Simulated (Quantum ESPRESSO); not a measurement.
## Tuning a hybrid functional on SiC (Moissanite 3C)

How does the gap of SiC (Moissanite 3C) depend on the share of exact exchange in a hybrid functional?

Main program and level: Quantum ESPRESSO 7.5; DFT PBE, scalar-relativistic, plane waves, PseudoDojo norm-conserving pseudopotentials, table sr-pbe-0.4.1-standard, in the first sound run; inputs show where later runs differ.

**1. Set-up**

It takes space group F-43m (No. 216, cubic). Conventional cell: a = 4.358 Å, b = 4.358 Å, c = 4.358 Å, α = 90.00°, β = 90.00°, γ = 90.00°. Nearest to Si lie 4 C at 1.89 Å. C has 4 Si at 1.89 Å nearest. Farther neighbours are not listed.

As a file:

```cif
data_structure
_symmetry_space_group_name_H-M 'P 1'
_symmetry_Int_Tables_number 1
_cell_length_a 3.0816
_cell_length_b 3.0816
_cell_length_c 3.0816
_cell_angle_alpha 60.000
_cell_angle_beta 60.000
_cell_angle_gamma 60.000
_cell_volume 20.69
loop_
_atom_site_label
_atom_site_type_symbol
_atom_site_fract_x
_atom_site_fract_y
_atom_site_fract_z
_atom_site_occupancy
Si1 Si 0.00000 0.00000 0.00000 1
C2 C 0.75000 0.75000 0.75000 1
```

**2. Ground state**

The semilocal ground state, on a finer mesh, as the point of departure.

Contents of scf.in:

```
&CONTROL
  calculation = 'scf'
  prefix      = 'x'
  outdir      = './tmp'
  pseudo_dir  = './pseudo'
  tprnfor     = .true.
  tstress     = .true.
/
&SYSTEM
  ibrav       = 0
  nat         = 2
  ntyp        = 2
  ecutwfc     = 82.0
  occupations = 'fixed'
  nbnd        = 6
/
&ELECTRONS
  conv_thr         = 1.0d-12
  mixing_beta      = 0.7
  electron_maxstep = 100
/
ATOMIC_SPECIES
 Si     28.0850  Si.upf
 C      12.0110  C.upf
CELL_PARAMETERS angstrom
     0.000000000    2.179000000    2.179000000
     2.179000000    0.000000000    2.179000000
     2.179000000    2.179000000    0.000000000
ATOMIC_POSITIONS crystal
 Si     0.000000000   0.000000000   0.000000000
 C      0.750000000   0.750000000   0.750000000
K_POINTS automatic
 10 10 10 0 0 0
```

Launch:

```
> OMP_NUM_THREADS=1 mpirun -n 8 pw.x -nk 8 -in scf.in > scf.out
```

What it wrote:

```text
Program PWSCF v.7.5

     This program is part of the open-source Quantum ESPRESSO suite
     for quantum simulation of materials; please cite
         "P. Giannozzi et al., J. Phys.:Condens. Matter 21 395502 (2009);
         "P. Giannozzi et al., J. Phys.:Condens. Matter 29 465901 (2017);
         "P. Giannozzi et al., J. Chem. Phys. 152 154105 (2020);
     in publications or presentations arising from this work. More details at

     Message from routine setup:
     using ibrav=0 with symmetry is DISCOURAGED, use correct ibrav instead

     G-vector sticks info
     --------------------
     sticks:   dense  smooth     PW     G-vecs:    dense   smooth      PW
     Sum         769     769    241                14067    14067    2421

     Using Slab Decomposition

     bravais-lattice index     =            0
     lattice parameter (alat)  =       5.8233  a.u.
     unit-cell volume          =     139.6363 (a.u.)^3
     number of atoms/cell      =            2
     number of atomic types    =            2
     number of electrons       =         8.00
     number of Kohn-Sham states=            6
     kinetic-energy cutoff     =      82.0000  Ry
     charge density cutoff     =     328.0000  Ry
     scf convergence threshold =      1.0E-12
     mixing beta               =       0.7000
     number of iterations used =            8  plain     mixing
     Exchange-correlation= PBE
                           (   1   4   3   4   0   0   0)

     celldm(1)=   5.823326  celldm(2)=   0.000000  celldm(3)=   0.000000
     celldm(4)=   0.000000  celldm(5)=   0.000000  celldm(6)=   0.000000

     crystal axes: (cart. coord. in units of alat)
               a(1) = (   0.000000   0.707107   0.707107 )
               a(2) = (   0.707107   0.000000   0.707107 )
               a(3) = (   0.707107   0.707107   0.000000 )

     reciprocal axes: (cart. coord. in units 2 pi/alat)
               b(1) = ( -0.707107  0.707107  0.707107 )
               b(2) = (  0.707107 -0.707107  0.707107 )
               b(3) = (  0.707107  0.707107 -0.707107 )

     PseudoPot. # 1 for Si read from file:
     ./pseudo/Si.upf
     Pseudo is Norm-conserving + core correction, Zval =  4.0
     Using radial grid of 1510 points,  6 beta functions with:
                l(1) =   0
                l(2) =   0
                l(3) =   1
                l(4) =   1
                l(5) =   2
                l(6) =   2

     PseudoPot. # 2 for C  read from file:
     ./pseudo/C.upf
     Pseudo is Norm-conserving + core correction, Zval =  4.0
     Using radial grid of 1248 points,  4 beta functions with:
                l(1) =   0
                l(2) =   0
                l(3) =   1
                l(4) =   1

     atomic species   valence    mass     pseudopotential
     Si                4.00    28.08500     Si( 1.00)
     C                 4.00    12.01100     C ( 1.00)

     24 Sym. Ops. (no inversion) found

   Cartesian axes

     site n.     atom                  positions (alat units)
         1        Si     tau(   1) = (   0.0000000   0.0000000   0.0000000  )
         2        C      tau(   2) = (   1.0606602   1.0606602   1.0606602  )

     number of k points=    47
                       cart. coord. in units 2pi/alat
        k(    1) = (   0.0000000   0.0000000   0.0000000), wk =   0.0020000
        k(    2) = (   0.0707107   0.0707107  -0.0707107), wk =   0.0160000
        k(    3) = (   0.1414214   0.1414214  -0.1414214), wk =   0.0160000
        k(    4) = (   0.2121320   0.2121320  -0.2121320), wk =   0.0160000
        k(    5) = (   0.2828427   0.2828427  -0.2828427), wk =   0.0160000
        k(    6) = (  -0.3535534  -0.3535534   0.3535534), wk =   0.0080000
        k(    7) = (   0.1414214  -0.0000000   0.0000000), wk =   0.0120000
        k(    8) = (   0.2121320   0.0707107  -0.0707107), wk =   0.0480000
        k(    9) = (   0.2828427   0.1414214  -0.1414214), wk =   0.0480000
        k(   10) = (   0.3535534   0.2121320  -0.2121320), wk =   0.0480000
        k(   11) = (  -0.2828427  -0.4242641   0.4242641), wk =   0.0480000
        k(   12) = (  -0.2121320  -0.3535534   0.3535534), wk =   0.0480000
        k(   13) = (  -0.1414214  -0.2828427   0.2828427), wk =   0.0480000
        k(   14) = (  -0.0707107  -0.2121320   0.2121320), wk =   0.0480000
        k(   15) = (   0.0000000  -0.1414214   0.1414214), wk =   0.0240000
        k(   16) = (   0.2828427  -0.0000000   0.0000000), wk =   0.0120000
[...]
k(   40) = (   0.0000000  -0.2828427   0.4242641), wk =   0.0480000
        k(   41) = (  -0.1414214  -0.5656854   0.7071068), wk =   0.0480000
        k(   42) = (  -0.0707107  -0.4949747   0.6363961), wk =   0.0960000
        k(   43) = (  -0.0000000  -0.4242641   0.5656854), wk =   0.0480000
        k(   44) = (  -0.7071068   0.1414214   0.0000000), wk =   0.0240000
        k(   45) = (  -0.1414214  -0.4242641   0.7071068), wk =   0.0480000
        k(   46) = (  -0.0707107  -0.3535534   0.6363961), wk =   0.0480000
        k(   47) = (  -0.7071068   0.2828427   0.0000000), wk =   0.0240000

     Dense  grid:    14067 G-vectors     FFT dimensions: (  36,  36,  36)

     Initial potential from superposition of free atoms

     starting charge       7.9993, renormalised to       8.0000
     Starting wfcs are    8 randomized atomic wfcs

     per-process dynamical memory:    14.5 Mb

     Self-consistent Calculation

     iteration #  1     ecut=    82.00 Ry     beta= 0.70
     Davidson diagonalization with overlap
     ethr =  1.00E-02,  avg # of iterations =  3.7

     total energy              =     -20.38419355 Ry
     estimated scf accuracy    <       0.43333383 Ry

     iteration #  2     ecut=    82.00 Ry     beta= 0.70
     Davidson diagonalization with overlap
     ethr =  5.42E-03,  avg # of iterations =  2.0

     total energy              =     -20.51838013 Ry
     estimated scf accuracy    <       0.14696823 Ry

     iteration #  3     ecut=    82.00 Ry     beta= 0.70
     Davidson diagonalization with overlap
     ethr =  1.84E-03,  avg # of iterations =  1.7

     total energy              =     -20.53770786 Ry
     estimated scf accuracy    <       0.00316444 Ry

     iteration #  4     ecut=    82.00 Ry     beta= 0.70
     Davidson diagonalization with overlap
     ethr =  3.96E-05,  avg # of iterations =  5.4

     total energy              =     -20.53960137 Ry
     estimated scf accuracy    <       0.00289019 Ry

     iteration #  5     ecut=    82.00 Ry     beta= 0.70
     Davidson diagonalization with overlap
     ethr =  3.61E-05,  avg # of iterations =  1.9

     total energy              =     -20.54003170 Ry
[...]
Davidson diagonalization with overlap
     ethr =  1.97E-12,  avg # of iterations =  1.0

     total energy              =     -20.54007855 Ry
     estimated scf accuracy    <          3.4E-10 Ry

     iteration # 18     ecut=    82.00 Ry     beta= 0.70
     Davidson diagonalization with overlap
     ethr =  1.97E-12,  avg # of iterations =  1.0

     total energy              =     -20.54007855 Ry
     estimated scf accuracy    <          1.6E-10 Ry

     iteration # 19     ecut=    82.00 Ry     beta= 0.70
     Davidson diagonalization with overlap
     ethr =  1.97E-12,  avg # of iterations =  2.0

     total energy              =     -20.54007855 Ry
     estimated scf accuracy    <          2.6E-11 Ry

     iteration # 20     ecut=    82.00 Ry     beta= 0.70
     Davidson diagonalization with overlap
     ethr =  3.23E-13,  avg # of iterations =  1.9

     total energy              =     -20.54007855 Ry
     estimated scf accuracy    <          6.5E-11 Ry

     iteration # 21     ecut=    82.00 Ry     beta= 0.70
     Davidson diagonalization with overlap
     ethr =  3.23E-13,  avg # of iterations =  2.0

     total energy              =     -20.54007855 Ry
     estimated scf accuracy    <          1.9E-12 Ry

     iteration # 22     ecut=    82.00 Ry     beta= 0.70
     Davidson diagonalization with overlap
     ethr =  1.00E-13,  avg # of iterations =  1.9

     total energy              =     -20.54007855 Ry
     estimated scf accuracy    <          1.6E-11 Ry

     iteration # 23     ecut=    82.00 Ry     beta= 0.70
     Davidson diagonalization with overlap
     ethr =  1.00E-13,  avg # of iterations =  2.0

     total energy              =     -20.54007855 Ry
     estimated scf accuracy    <          2.2E-12 Ry

     iteration # 24     ecut=    82.00 Ry     beta= 0.70
     Davidson diagonalization with overlap
     ethr =  1.00E-13,  avg # of iterations =  1.0

     End of self-consistent calculation

          k = 0.0000 0.0000 0.0000 (  1807 PWs)   bands (ev):

    -5.9139   9.4945   9.4945   9.4945  15.7191  16.8071

          k = 0.0707 0.0707-0.0707 (  1771 PWs)   bands (ev):

    -5.7187   8.4847   9.3606   9.3606  15.9846  17.0495

          k = 0.1414 0.1414-0.1414 (  1760 PWs)   bands (ev):

    -5.1415   6.3634   9.0532   9.0532  15.6980  17.4075

          k = 0.2121 0.2121-0.2121 (  1757 PWs)   bands (ev):

    -4.2180   4.0497   8.7364   8.7364  15.2885  17.2723

          k = 0.2828 0.2828-0.2828 (  1754 PWs)   bands (ev):

    -3.0756   1.9950   8.5170   8.5170  15.0174  16.8975

          k =-0.3536-0.3536 0.3536 (  1772 PWs)   bands (ev):

    -2.3481   0.9528   8.4401   8.4401  14.9262  16.7305

          k = 0.1414-0.0000 0.0000 (  1780 PWs)   bands (ev):

    -5.6535   8.7384   9.0211   9.0211  15.9784  16.5207

          k = 0.2121 0.0707-0.0707 (  1761 PWs)   bands (ev):

    -5.2033   7.0838   8.5908   8.8703  15.6327  16.8931

          k = 0.2828 0.1414-0.1414 (  1761 PWs)   bands (ev):

    -4.3924   4.8797   8.2513   8.4994  15.3425  17.1111

          k = 0.3536 0.2121-0.2121 (  1758 PWs)   bands (ev):

    -3.3026   2.7466   8.0536   8.0959  15.1003  16.7307

          k =-0.2828-0.4243 0.4243 (  1745 PWs)   bands (ev):

    -2.3046   1.2461   7.6928   8.1503  15.0815  16.4725

          k =-0.2121-0.3536 0.3536 (  1748 PWs)   bands (ev):

    -2.5701   1.6151   7.5066   8.3939  15.3132  16.5234

          k =-0.1414-0.2828 0.2828 (  1756 PWs)   bands (ev):

    -3.6877   3.4276   7.5468   8.7667  15.6862  16.9233

          k =-0.0707-0.2121 0.2121 (  1758 PWs)   bands (ev):

    -4.7009   5.6099   7.8452   9.1615  16.1157  17.2654

          k = 0.0000-0.1414 0.1414 (  1761 PWs)   bands (ev):

    -5.3959   7.5413   8.4966   9.4132  16.3985  16.7470

          k = 0.2828-0.0000 0.0000 (  1748 PWs)   bands (ev):

    -4.8830   7.1016   8.0468   8.0468  14.4657  16.5773

          k = 0.3536 0.0707-0.0707 (  1753 PWs)   bands (ev):

[...]
k = 0.4243 0.1414-0.1414 (  1746 PWs)   bands (ev):

[...]
k =-0.2121-0.4950 0.4950 (  1756 PWs)   bands (ev):

[...]
k =-0.1414-0.4243 0.4243 (  1740 PWs)   bands (ev):

[...]
k =-0.0707-0.3536 0.3536 (  1754 PWs)   bands (ev):

[...]
k = 0.0000-0.2828 0.2828 (  1744 PWs)   bands (ev):

[...]
k = 0.4243 0.0000-0.0000 (  1736 PWs)   bands (ev):

[...]
k = 0.4950 0.0707-0.0707 (  1739 PWs)   bands (ev):

[...]
k =-0.1414-0.5657 0.5657 (  1746 PWs)   bands (ev):

[...]
k =-0.0707-0.4950 0.4950 (  1742 PWs)   bands (ev):

[...]
k =-0.0000-0.4243 0.4243 (  1758 PWs)   bands (ev):

[...]
k = 0.5657-0.0000 0.0000 (  1736 PWs)   bands (ev):

[...]
k =-0.0707-0.6364 0.6364 (  1742 PWs)   bands (ev):

[...]
k = 0.0000-0.5657 0.5657 (  1748 PWs)   bands (ev):

[...]
k =-0.7071 0.0000 0.0000 (  1724 PWs)   bands (ev):

[...]
k = 0.2828 0.1414 0.0000 (  1758 PWs)   bands (ev):

[...]
k = 0.3536 0.2121-0.0707 (  1754 PWs)   bands (ev):

[...]
k =-0.2828-0.4243 0.5657 (  1756 PWs)   bands (ev):

[...]
k =-0.2121-0.3536 0.4950 (  1758 PWs)   bands (ev):

[...]
k = 0.4243 0.1414-0.0000 (  1743 PWs)   bands (ev):

[...]
k =-0.2121-0.4950 0.6364 (  1742 PWs)   bands (ev):

[...]
k =-0.1414-0.4243 0.5657 (  1753 PWs)   bands (ev):

[...]
k =-0.0707-0.3536 0.4950 (  1757 PWs)   bands (ev):

[...]
k = 0.0000-0.2828 0.4243 (  1754 PWs)   bands (ev):

[...]
k =-0.1414-0.5657 0.7071 (  1738 PWs)   bands (ev):

[...]
k =-0.0707-0.4950 0.6364 (  1738 PWs)   bands (ev):

[...]
k =-0.0000-0.4243 0.5657 (  1747 PWs)   bands (ev):

    -1.0037   2.4097   3.9151   6.4825  13.7701  18.1526

          k =-0.7071 0.1414 0.0000 (  1742 PWs)   bands (ev):

    -0.8225   1.8957   5.6784   5.6898  12.0281  14.9562

          k =-0.1414-0.4243 0.7071 (  1751 PWs)   bands (ev):

    -1.4471   2.7457   4.6492   6.0280  14.4176  17.7703

          k =-0.0707-0.3536 0.6364 (  1752 PWs)   bands (ev):

    -0.9256   2.3982   4.3268   5.6419  14.6509  17.9828

          k =-0.7071 0.2828 0.0000 (  1750 PWs)   bands (ev):

    -0.6905   2.3556   4.6958   4.9174  14.1847  17.5611

     highest occupied, lowest unoccupied level (ev):     9.4945   10.8572

!    total energy              =     -20.54007855 Ry
     estimated scf accuracy    <          4.4E-13 Ry

     The total energy is the sum of the following terms:
     one-electron contribution =       5.61532810 Ry
     hartree contribution      =       2.33376867 Ry
     xc contribution           =      -7.55795355 Ry
     ewald contribution        =     -20.93122177 Ry

     convergence has been achieved in  24 iterations

     Forces acting on atoms (cartesian axes, Ry/au):

     atom    1 type  1   force =     0.00000000    0.00000000   -0.00000000
     atom    2 type  2   force =    -0.00000000   -0.00000000    0.00000000

     Total force =     0.000000     Total SCF correction =     0.000000

     Computing stress (Cartesian axis) and pressure

          total   stress  (Ry/bohr**3)                   (kbar)     P=       32.15
   0.00021855  -0.00000000  -0.00000000           32.15       -0.00       -0.00
  -0.00000000   0.00021855   0.00000000           -0.00       32.15        0.00
  -0.00000000   0.00000000   0.00021855           -0.00        0.00       32.15

     Writing all to output data dir ./tmp/x.save/ :
     XML data file, charge density, pseudopotentials, collected wavefunctions

   JOB DONE.
```

The job ended after 3.9 s (8 MPI ranks of Intel Xeon at 2.60GHz (Ice Lake), shared host; peak memory 0.08 GiB).

This step gave:

* free energy: -279.4620 eV
* energy per atom: -139.7310 eV
* volume per atom: 10.35 Å³
* pressure: 3.215 GPa
* gap on the ground-state mesh: 1.363 eV

At this level the gap is 1.36 eV on the k-mesh of the self-consistent run, which can miss the band edges.

(Continued in part 2 of 3.)

[Launcher and loader lines and one remark on files are left out of these logs.]

[Logs are printed without paths, hosts, clocks, repeated set-up lines and the standing remarks that a program may print on its own settings, such as how far it seeks lower states.]

[Hosts, paths, dates, database ids (printed as entryN), source tags and the programs' standing remarks are cut or masked in the printed files.]
